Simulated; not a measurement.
**Lattice dynamics of TiO2 (Rutile, P4_2/mnm)**

How does TiO2 (Rutile, P4_2/mnm) vibrate, and is this structure a minimum?

Method: DFT PBE, scalar-relativistic, plane waves, PAW.

**Measured values to reproduce.**

For TiO2, rutile (bulk substrate material, quoted from earlier work), “Strain-stabilized superconductivity” (2020, arxiv:2005.06543) quotes earlier work: lattice constant a 4.594 Å [literature value for the substrate]; lattice constant c 2.959 Å [literature value for the substrate].

For TiO2, rutile (bulk crystal), “Polaron-induced phonon localization and stiffening in rutile TiO2” (2016, arxiv:1612.05679) quotes earlier work: band gap (experimental band gap, quoted) 3.03 eV [literature value quoted in passing in the theory discussion; measurement method and …].

This is a report of a sequence of runs, with most program output left out.

## 1. The starting structure

The structure is tetragonal, space group P4_2/mnm (No. 136). Conventional cell: a = 4.592 Å, b = 4.592 Å, c = 2.957 Å, α = 90.00°, β = 90.00°, γ = 90.00°. Ti has 6 O at 1.95 to 1.98 Å nearest. Nearest to O lie 3 Ti at 1.95 to 1.98 Å. Farther neighbours and most contacts between anions are not listed.

## 2. Relaxation

Harmonic phonons are second derivatives at a point where the forces vanish, and they are wanted at zero stress, so atoms and cell are relaxed first.

input.yaml reads:

```yaml
crystal:
  lattice:
    - [4.5922, 0.0, 0.0]
    - [0.0, 4.5922, 0.0]
    - [0.0, 0.0, 2.9574]
  atoms:
    - { symbol: Ti, position: [0.0, 0.0, 0.0] }
    - { symbol: Ti, position: [0.5, 0.5, 0.5] }
    - { symbol: O, position: [0.30496, 0.30496, 0.0] }
    - { symbol: O, position: [0.19504, 0.80496, 0.5] }
    - { symbol: O, position: [0.69504, 0.69504, 0.0] }
    - { symbol: O, position: [0.80496, 0.19504, 0.5] }
kpoints:
  mp_grid: { grid: [6, 6, 8] }
hamiltonian:
  xc: pbe
scf:
  occupations: { method: gaussian, width: 0.02 }
output:
  forces: true
  stress: true
  eigenvalues: true
  write_density: true
  write_potential: true
  elf: true
  volumetric_format: npy
relax:
  adjacent_minimum: "off"
  f_tol: 0.005
  max_steps: 80
  cell: { stress_tol: 0.05 }
```

Launch:

```console
$ dft run input.yaml --threads 4 --pin off --max-ram 8192MiB --backend cpu --events-out ev --progress --plain --runs-dir out
```

It took 41 s on 4 threads of Intel Xeon at 2.50GHz (Skylake/Cascade Lake), shared host; peak memory 0.46 GiB.

Step by step:

| step | energy less that of the first step (eV) | largest force component (eV/Å) | pressure (GPa) | volume (Å³) |
| --- | --- | --- | --- | --- |
| 1 | 0.0000 | 0.0700 | 5.39 | 62.37 |
| 2 | -0.0179 | 0.0304 | 1.42 | 63.39 |
| 3 | -0.0181 | 0.0155 | -0.05 | 63.81 |
| 4 | -0.0181 | 0.0138 | -0.06 | 63.82 |
| 5 | -0.0182 | 0.0000 | 0.00 | 63.83 |
| 6* | -0.0260 | 0.0001 | 0.22 | 63.83 |
| 7 | -0.0257 | 0.0000 | 0.01 | 63.90 |
| 8* | -0.0260 | 0.0000 | 0.01 | 63.90 |

Relaxation steps marked * repeat the geometry before them on a plane-wave basis chosen anew for their cell, so energy and pressure can jump there.

Forces are held to the 16 operations that the run works with; a distortion that breaks them can't arise in this run.

| conventional cell, symmetrised | before | after | change |
| --- | --- | --- | --- |
| a (Å) | 4.592 | 4.643 | +1.1 % |
| b (Å) | 4.592 | 4.643 | +1.1 % |
| c (Å) | 2.957 | 2.964 | +0.2 % |
| volume (Å³/atom) | 10.39 | 10.65 | +2.5 % |

The relaxed structure:

```xyz
6
Lattice="4.6433 0.0000 0.0000 0.0000 4.6433 0.0000 0.0000 0.0000 2.9639" Properties=species:S:1:pos:R:3 pbc="T T T"
Ti    0.0000    0.0000    0.0000
Ti    2.3216    2.3216    1.4820
O     1.4168    1.4168    0.0000
O     0.9048    3.7384    1.4820
O     3.2265    3.2265    0.0000
O     3.7384    0.9048    1.4820
```

This step gave:

```
pressure           : 0.01168 GPa
gap on the k-mesh  : 1.860 eV
volume per atom    : 10.65 Å³
direct gap on mesh : 1.860 eV
```

Electrostatic potential energy in the ab plane at fractional z = 0.000, with atoms of Ti and O within 0.2 Å of it. With pseudopotentials it is smooth inside the atoms' cores, unlike the true potential.

Values in eV, 14 rows by 14 columns, each cell a mean:
```
-31 -27 -15   4  11  14  15  15  15  13   9  -3 -21 -29
-24 -18  -4   7  12  14  15  15  13   9   6   3 -10 -21
 -6  -1   6  10  13  14  14  13   1 -17 -19  -4   3  -3
  8   9  11  13  13  13  13   9 -18 -34 -34 -19   6   9
 13  13  13  14  13  12  12   8 -18 -34 -34 -17   9  13
 15  15  14  14  13  11  10   9  -2 -18 -18   1  13  15
 15  15  15  13  12  10  10   9   9   8   9  13  15  15
 15  15  13   2  -7  -2   8  10  10  12  13  14  15  15
 14  13   5 -22 -32 -25  -2  10  11  12  13  14  14  14
 11  11  -2 -30 -35 -32  -7  12  13  13  13  13  12  11
  3   5   2 -22 -30 -22   2  13  14  14  13  10   7   4
-18 -11   0   2  -2   5  13  15  14  13  11   6  -4 -15
-29 -24 -11   5  11  13  15  15  15  13   9  -1 -18 -27
-31 -29 -18   3  11  14  15  15  15  13   8  -6 -24 -31
```
Columns run along a (4.6 Å; values clipped at the 3rd and 97th percentile), rows up along b (4.6 Å). Atoms in or near the plane, at fractional coordinates: Ti at (0.00, 0.00), O at (0.31, 0.31), O at (0.69, 0.69).

ELF in the ab plane at fractional z = 0.000, with atoms of Ti and O within 0.2 Å of it. It is the smooth field of the valence electrons, not physical close to the nuclei.

Ten even steps from '0' (0.02) to '9' (0.80), each cell a mean:
```
36400000242265
65100004798436
21000017999942
00000039966982
00000028966994
00011115999972
00356522589740
03899962123100
16997895100000
16984796100000
03898995100000
53389983000014
67336630000156
06501100000263
```
Columns run along a (4.6 Å), rows up along b (4.6 Å). Atoms in or near the plane, at fractional coordinates: Ti at (0.00, 0.00), O at (0.31, 0.31), O at (0.69, 0.69).

Valence density in the ab plane at fractional z = 0.000, with atoms of Ti and O within 0.2 Å of it. It is the smooth field of the valence electrons, not physical close to the nuclei.

Values in units of 1e0 e/Å³, 14 rows by 14 columns, each cell a mean:
```
8.4 5.3 1.4 0.2 0.1 0.0 0.0 0.1 0.1 0.2 0.2 0.5 2.8 7.1
3.5 1.9 0.5 0.1 0.1 0.0 0.1 0.1 0.4 0.7 0.8 0.6 1.2 2.8
0.5 0.3 0.2 0.1 0.1 0.1 0.1 0.4 1.2 2.7 2.9 1.4 0.6 0.5
0.1 0.1 0.1 0.1 0.1 0.1 0.2 0.7 2.8 6.1 6.3 2.9 0.8 0.2
0.1 0.1 0.1 0.1 0.1 0.1 0.2 0.7 2.7 5.8 6.1 2.7 0.7 0.2
0.0 0.0 0.1 0.1 0.1 0.1 0.2 0.5 1.3 2.7 2.8 1.2 0.4 0.1
0.0 0.1 0.1 0.3 0.4 0.3 0.3 0.3 0.5 0.7 0.7 0.4 0.1 0.1
0.0 0.1 0.4 1.1 1.8 1.3 0.6 0.3 0.2 0.2 0.2 0.1 0.1 0.0
0.1 0.3 1.0 3.4 5.3 3.8 1.3 0.3 0.1 0.1 0.1 0.1 0.0 0.0
0.1 0.4 1.4 4.8 7.1 5.3 1.8 0.4 0.1 0.1 0.1 0.1 0.1 0.1
0.2 0.4 1.1 3.1 4.8 3.4 1.1 0.3 0.1 0.1 0.1 0.1 0.1 0.2
1.8 1.1 0.7 1.1 1.4 1.0 0.4 0.1 0.1 0.1 0.1 0.2 0.5 1.4
6.6 4.0 1.1 0.4 0.4 0.3 0.1 0.1 0.0 0.1 0.1 0.3 1.9 5.3
9.6 6.6 1.8 0.2 0.1 0.1 0.0 0.0 0.0 0.1 0.1 0.5 3.5 8.4
```
Columns run along a (4.6 Å), rows up along b (4.6 Å). Atoms in or near the plane, at fractional coordinates: Ti at (0.00, 0.00), O at (0.31, 0.31), O at (0.69, 0.69).

In this step the volume went from 10.39 to 10.65 Å³/atom.

## 3. Relaxing to small forces for the phonons

Phonons need a cell at rest on their own settings, so the relaxation is repeated with tight tolerances on forces and stress, using the mesh and the filling of the phonon run that follows.

input.yaml reads:

```yaml
crystal:
  lattice:
    - [4.6432563337, 0.0, 0.0]
    - [0.0, 4.6432563337, 0.0]
    - [0.0, 0.0, 2.9639030974]
  atoms:
    - { symbol: Ti, position: [0.0, 0.0, 0.0] }
    - { symbol: Ti, position: [0.5, 0.5, 0.5] }
    - { symbol: O, position: [0.3051283174, 0.3051283174, 0.0] }
    - { symbol: O, position: [0.1948716826, 0.8051283174, 0.5] }
    - { symbol: O, position: [0.6948716826, 0.6948716826, 0.0] }
    - { symbol: O, position: [0.8051283174, 0.1948716826, 0.5] }
kpoints:
  mp_grid: { grid: [6, 6, 8] }
hamiltonian:
  xc: pbe
scf:
  occupations: { method: fixed }
output:
  forces: true
  stress: true
  eigenvalues: true
relax:
  adjacent_minimum: "off"
  f_tol: 0.001
  max_steps: 60
  cell: { stress_tol: 0.01 }
```

The job ended after 13 s (4 threads; peak memory 0.45 GiB; 39 s of CPU time).

Little changed from the start: no atom moved by 0.005 Å and no cell edge by 0.1 %.

This step gave:

```yaml
pressure: 0.003521 GPa
gap_on_the_k_mesh: 1.859 eV
direct_gap_on_mesh: 1.859 eV
```

The largest force component left is 0.40 meV/Å and the pressure is 0.004 GPa, within the tolerances set. The cell now holds 10.65 Å³/atom.

## 4. Zone-centre response

The zone centre is the only wavevector solved here; it holds the modes that light can see, as far as symmetry allows. The response to a homogeneous field gives the Born charges and the dielectric tensor.

input.yaml reads:

```yaml
crystal:
  lattice:
    - [4.6434090493, 0.0, 0.0]
    - [0.0, 4.6434090493, 0.0]
    - [0.0, 0.0, 2.9638325412]
  atoms:
    - { symbol: Ti, position: [0.0, 0.0, 0.0] }
    - { symbol: Ti, position: [0.5, 0.5, 0.5] }
    - { symbol: O, position: [0.305125309, 0.305125309, 0.0] }
    - { symbol: O, position: [0.194874691, 0.805125309, 0.5] }
    - { symbol: O, position: [0.694874691, 0.694874691, 0.0] }
    - { symbol: O, position: [0.805125309, 0.194874691, 0.5] }
kpoints:
  mp_grid: { grid: [6, 6, 8] }
hamiltonian:
  xc: pbe
scf:
  occupations: { method: fixed }
output:
  eigenvalues: true
phonons:
  method: dfpt
  dielectric: true
  rigid_motions: translations
```

The job ended after 2.8 min (4 threads; peak memory 1.5 GiB; 8 min of CPU time).

This step gave:

```yaml
sum_rule_residual_before_enforcement: 1.43e-4 eV/Å²
miss_of_the_charge_sum_rule: 0.006642 e
estimated_error_of_the_dielectric_tensor: 0.02699
estimated_error_of_the_born_charges: 0.04013 e
point_group: 4/mmm
highest_optical_mode_at_the_zone_centre_no_lo_to_term: 770.7 cm⁻¹
lowest_optical_zone_centre_mode: -107.2 cm⁻¹
mean_high_frequency_dielectric_constant: 7.847
largest_born_charge_third_of_the_trace: 6.721 e
top_of_the_zone_centre_spectrum_with_the_field: 770.7 cm⁻¹
```

Without the LO-TO term. Patterns of degenerate modes are one choice out of their space. Modes at Γ, with each element's share of the kinetic energy (negative means imaginary):

| mode | frequency (cm⁻¹) | symmetry | Ti % | O % |
| --- | --- | --- | --- | --- |
| 1 | -107.2 | A2u | 40 | 60 |
| 2 | -74.4 | Eu | 45 | 55 |
| 3 | -74.4 | Eu | 45 | 55 |
| 4 | -37.7 | B1u | 100 | 0 |
| 5 | 0.0 | acoustic | 60 | 40 |
| 6 | 0.0 | acoustic | 60 | 40 |
| 7 | 0.0 | acoustic | 60 | 40 |
| 8 | 150.1 | B1g | 0 | 100 |
| 9 | 354.6 | Eu | 43 | 57 |
| 10 | 354.6 | Eu | 43 | 57 |
| 11 | 356.0 | B1u | 0 | 100 |
| 12 | 417.3 | A2g | 0 | 100 |
| 13 | 429.0 | Eg | 0 | 100 |
| 14 | 429.0 | Eg | 0 | 100 |
| 15 | 469.2 | Eu | 52 | 48 |
| 16 | 469.2 | Eu | 52 | 48 |
| 17 | 566.7 | A1g | 0 | 100 |
| 18 | 770.7 | B2g | 0 | 100 |

Displacements in mode 1 (-107.2 cm⁻¹), the largest set to 1:
```
Ti1  0.00  0.00  0.67
Ti2  0.00  0.00  0.67
O3   0.00  0.00 -1.00
O4   0.00  0.00 -1.00
O5   0.00  0.00 -1.00
O6   0.00  0.00 -1.00
```

Displacements in mode 18 (770.7 cm⁻¹), the largest set to 1:
```
Ti1  0.00  0.00  0.00
Ti2  0.00  0.00  0.00
O3  -1.00 -1.00  0.00
O4  -1.00  1.00  0.00
O5   1.00  1.00  0.00
O6   1.00 -1.00  0.00
```

Optical modes at the zone centre, without and with the macroscopic field of the longitudinal modes; each column is sorted by frequency, so a row need not hold one and the same mode. Modes with and without the field, by row:

| rank among optical modes | no field (cm⁻¹) | q along (1, 0, 0) (cm⁻¹) | q along (0, 0, 1) (cm⁻¹) |
| --- | --- | --- | --- |
| 1 | -107.2 | -107.2 | -74.4 |
| 2 | -74.4 | -74.4 | -74.4 |
| 3 | -74.4 | -37.7 | -37.7 |
| 4 | -37.7 | 150.1 | 150.1 |
| 5 | 150.1 | 348.7 | 354.6 |
| 6 | 354.6 | 354.6 | 354.6 |
| 7 | 354.6 | 356 | 356 |
| 8 | 356 | 417.3 | 417.3 |
| 9 | 417.3 | 420 | 429 |
| 10 | 429 | 429 | 429 |
| 11 | 429 | 429 | 469.2 |
| 12 | 469.2 | 469.2 | 469.2 |
| 13 | 469.2 | 566.7 | 566.7 |
| 14 | 566.7 | 743.6 | 727.3 |
| 15 | 770.7 | 770.7 | 770.7 |

Born charge (rows field, columns displacement) (e), principal values of the symmetric part by kind of site:

| atom | atoms with these values | low | middle | high | mean |
| --- | --- | --- | --- | --- | --- |
| Ti1 | 2 | 5.20 | 7.23 | 7.74 | 6.72 |
| O3 | 4 | -4.88 | -3.87 | -1.33 | -3.36 |

In full for O3:

```
-3.11 -1.77  0.00
-1.77 -3.11  0.00
 0.00  0.00 -3.87
```

High-frequency dielectric tensor:

```
7.32 0.00 0.00
0.00 7.32 0.00
0.00 0.00 8.90
```

Transverse modes; imaginary modes are left out. Infrared lines, with heights relative to the strongest:

| position (cm⁻¹) | relative intensity |
| --- | --- |
| 150 | 0.0 |
| 355 | 11 |
| 356 | 0.0 |
| 417 | 0.0 |
| 429 | 0.0 |
| 469 | 100 |
| 567 | 0.0 |
| 771 | 0.0 |

Before it was imposed, the acoustic sum rule was missed by 1.4e-4 eV/Å² and the charge sum rule by 0.0066 e. Small misses are needed for a sound result but don't prove that mesh and cutoff are converged. The lowest optical mode is imaginary, 107.2i cm⁻¹, so the energy falls along it.

## 5. Outcome

```json
{
  "space group after relaxation (within 0.01 Å)": "P4_2/mnm",
  "volume per atom": "10.7 Å³",
  "gap on the k-mesh": "1.86 eV",
  "highest optical mode at the zone centre (no LO-TO term)": "771 cm⁻¹",
  "top of the zone-centre spectrum with the field": "771 cm⁻¹",
  "lowest optical zone-centre mode": "-107 cm⁻¹",
  "mean high-frequency dielectric constant": "7.85",
  "largest Born charge (third of the trace)": "6.72 e",
  "imaginary modes at Γ (the only wavevector solved)": "yes"
}
```

A zone-centre mode is imaginary (107.2i cm⁻¹), so this structure is not a minimum of the energy. Without the field, the optical modes at Γ span -107 to 771 cm⁻¹ (negative means imaginary). No dispersion was computed. The highest mode in this list at Γ, 770.7 cm⁻¹, is mostly motion of O (100 % of the kinetic energy). The macroscopic field leaves the top of the zone-centre spectrum where it is. Among the real modes, the strongest infrared line is at 469 cm⁻¹. These are harmonic frequencies at zero temperature: anharmonic shifts, linewidths and thermal expansion are left out.

Calculation against experiment:

| quantity | measured | PBE, PAW |
| --- | --- | --- |
| lattice constant a (Å) | 4.594 | 4.643 (+1.1 %) |
| lattice constant c (Å) | 2.959 | 2.964 (+0.2 %) |
| band gap (least gap) (eV) | 3.03 | 1.86 (-1.17 eV) |

Measured values from arxiv:2005.06543 (2020) and arxiv:1612.05679 (2016).

**Verdict.** The lattice constant a is off by +1.1 %: fair agreement. The lattice constant c is off by +0.2 %: good agreement. The band gap is off by -1.17 eV: a clear miss. Local and semilocal functionals usually give gaps below the measured ones. Zero-point and thermal motion shift the measured gap. The grades are ours: good and fair within 0.7 and 1.5 % for the lattice constant a and 0.8 and 2 % for the lattice constant c. For lattice constants the calculation has a static lattice, without zero-point motion or thermal expansion.

[Logs are printed without paths, hosts, clocks, repeated set-up lines and the standing remarks that a program may print on its own settings, such as how far it seeks lower states.]

[Hosts, paths, dates, database ids (printed as entryN), source tags and the programs' standing remarks are cut or masked in the printed files.]
